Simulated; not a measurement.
# Trilayer T-GeI2 in a field along the normal: induced dipole (PBEsol)

A gate puts a field across trilayer T-GeI2. How large is the induced dipole, and what happens to the gap?

All values are computed: unnamed code, PBEsol, plane waves, no spin–orbit coupling; sawtooth field with a dipole correction, atoms held at their zero-field places, cell area 14.77 Å². The field is the one in the vacuum. Energy changes count from the zero-field run.

```
field (V/Å)  dipole (e·Å)  energy change (meV)  gap on the path (eV)
       0.05         0.070                 -1.7                  1.83
        0.1         0.139                 -7.0                  1.79
        0.2         0.279                -27.9                  1.68
        0.3             ?                    ?                     ?
        0.4         0.558               -111.5                  1.34
```

**Fit.** A least-squares line through the shown values, as rounded, is dipole = -0.001 + 1.4 × field (V/Å); it misses them by 0.001 e·Å at most. The fit misses the rows by 0.000 e·Å on average, and their plain mean by 0.157 e·Å, so the fit does better. The slope is the electronic polarisability of the cell, α = 1.4 e·Å²/V. It also sets the energy, −αF²/2 for a sheet without a dipole of its own: -112.0 meV at 0.4 V/Å. From the weakest to the strongest field the gap on the path changes by -0.49 eV, since the field shifts the levels of one sheet against the other.

**The withheld row.** The prediction is -0.001 + 1.4 × (0.3) = 0.419 e·Å. The run gave dipole 0.418 e·Å, energy change -62.7 meV, gap on the path 1.51 eV. The miss in dipole is -0.001 e·Å, within the scatter of the fitted rows. The mean of the shown rows would have missed by +0.156 e·Å.

Ions don't move, so the lattice part of the screening is missing; semilocal functionals overestimate polarisabilities somewhat.

Measured cost of this study's runs, whether or not they are used above (GeI2, 9 atoms, k-mesh 6×6×1, cutoff 420 eV), all on 4 threads of Arm Neoverse V1, shared host:

| run | level | runs | wall time |
| --- | --- | --- | --- |
| relaxation of atoms | PBEsol+D3(BJ) | 1 | 14 s |
| SCF, states at listed k-points and DOS | PBEsol | 1 | 31 s |
| SCF and bands | PBEsol | 5 | 81 to 84 s each |

[Logs are printed without paths, hosts, clocks, repeated set-up lines and the standing remarks that a program may print on its own settings, such as how far it seeks lower states.]
